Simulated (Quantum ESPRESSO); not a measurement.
CaTiO3 (perovskite at 1598 K, I4/mcm), O K edge of atom 5, with 2 Ti at 1.95 Å (bent, 170°, site symmetry m2m). Method: Quantum ESPRESSO XSpectra, PBEsol, full core hole (charged cell), 10-atom cell with 5.5 Å between holes, 6×6×6 k points, dipole transitions, Lorentzian half width 0.3 eV up to 4 eV, rising linearly to 2.5 eV at 25 eV (counted from xe0, 0.8 eV below the zero used here).

```
Ti Ca O
1.0
    -2.74920    2.74920    3.89140
     2.74920   -2.74920    3.89140
     2.74920    2.74920   -3.89140
Ti Ca O
2 2 6
Direct
  0.50000 0.50000 0.00000
  0.00000 0.00000 0.00000
  0.25000 0.75000 0.50000
  0.75000 0.25000 0.50000
  0.77160 0.72840 0.50000
  0.27160 0.77160 0.04320
  0.22840 0.27160 0.50000
  0.72840 0.22840 0.95680
  0.75000 0.75000 0.00000
  0.25000 0.25000 0.00000
```

Energy from the lowest empty level; a common scale on which the isotropic spectrum has a mean of 1 over the first 20 eV.

```
E (eV)  curve 1  curve 2
  -2.0     0.04     0.04
  -1.4     0.05     0.06
  -0.8     0.07     0.09
  -0.2     0.12     0.17
   0.4     0.32     0.50
   1.0     0.82     1.39
   1.6     1.02     1.75
   2.2     0.62     0.86
   2.8     0.86     0.35
   3.4     1.40     0.44
   4.0     1.56     1.04
   4.6     2.22     1.74
   5.2     2.04     1.50
   5.8     1.35     0.89
   6.4     0.84     0.72
   7.0     0.69     0.83
   7.6     0.69     1.00
   8.2     0.71     1.05
   8.8     0.76     1.13
   9.4     0.84     1.21
  10.0     0.89     1.21
  10.6     0.94     1.14
  11.2     1.01     1.04
  11.8     1.14     0.95
  12.4     1.32     0.87
  13.0     1.49     0.81
  13.6     1.56     0.77
  14.2     1.48     0.75
  14.8     1.27     0.76
  15.4     1.05     0.76
  16.0     0.89     0.76
  16.6     0.78     0.78
  17.2     0.72     0.82
  17.8     0.68     0.87
  18.4     0.67     0.91
  19.0     0.68     0.96
  19.6     0.70     1.00
  20.2     0.72     1.02
  20.8     0.74     1.01
  21.4     0.74     0.96
  22.0     0.73     0.89
  22.6     0.72     0.81
  23.2     0.70     0.75
  23.8     0.67     0.70
  24.4     0.64     0.66
  25.0     0.62     0.63
  25.6     0.60     0.62
  26.2     0.59     0.61
  26.8     0.59     0.62
  27.4     0.60     0.63
  28.0     0.61     0.64
  28.6     0.63     0.65
  29.2     0.64     0.66
  29.8     0.65     0.67
  30.4     0.67     0.68
  31.0     0.68     0.68
  31.6     0.69     0.69
```

Q: The curves are for the electric vector along different Cartesian axes of the cell as given, averaged over the symmetry-equivalent atoms. Which is which?

Curve 1: along x (⊥ c) (the other in-plane axis gives the same curve within 3 %), main maxima 1.3 eV (1.17), 3.3 eV (1.40), 4.8 eV (2.35) and 13.6 eV (1.56). Curve 2: along z (c), main maxima 1.3 eV (2.04), 4.8 eV (1.79) and 9.8 eV (1.22). A K edge sees empty p states; the first features are O p mixed into the empty d states of the Ti neighbours, and the broad ones above probably into the cations' higher empty bands. Each direction probes the empty orbitals that point along it. The crystal has 2 inequivalent O sites and not all are shown here, while a measurement adds them all. The holes are only 5.5 Å apart, so the shape is probably not converged with cell size; no larger cell was run here.

What the underlying runs cost (PBEsol, CaTiO3, 10 atoms, cutoff 52 Ry), on shared hosts:

| program | run | k-mesh | core hole | hardware | wall time |
| --- | --- | --- | --- | --- | --- |
| Quantum ESPRESSO's pw.x | SCF | 7×7×7 | – | 4 MPI ranks of AMD EPYC 9R45 (Zen 5) | 2.8 min |
| Quantum ESPRESSO's pw.x | SCF | 5×5×5 | FCH | 4 MPI ranks of AMD EPYC 9R45 (Zen 5) | 48 s |
| Quantum ESPRESSO's xspectra.x | a stored spectrum broadened anew | 6×6×6 | FCH | 1 thread of AMD EPYC 9R45 (Zen 5) | 4.4 s |

Each time is that of one step. Some steps read the files of earlier runs, which need not all be listed here.

[Banner, clock and machine lines of the logs are left out without a mark of their own.]

[Logs are printed without paths, hosts, clocks, repeated set-up lines and the standing remarks that a program may print on its own settings, such as how far it seeks lower states.]

[Hosts, paths, dates, database ids (printed as entryN), source tags and the programs' standing remarks are cut or masked in the printed files.]

[Lists of maxima count a maximum above −3 eV only where it reaches 4 % of the highest in the window and stands out from its surroundings by 2 % of it (1.5 % where it reaches 55 %); shoulders and weaker maxima are passed over, and of the rest the first, up to two pre-edge ones and the few strongest are named.]

[This study's Quantum ESPRESSO runs used version 7.5.]
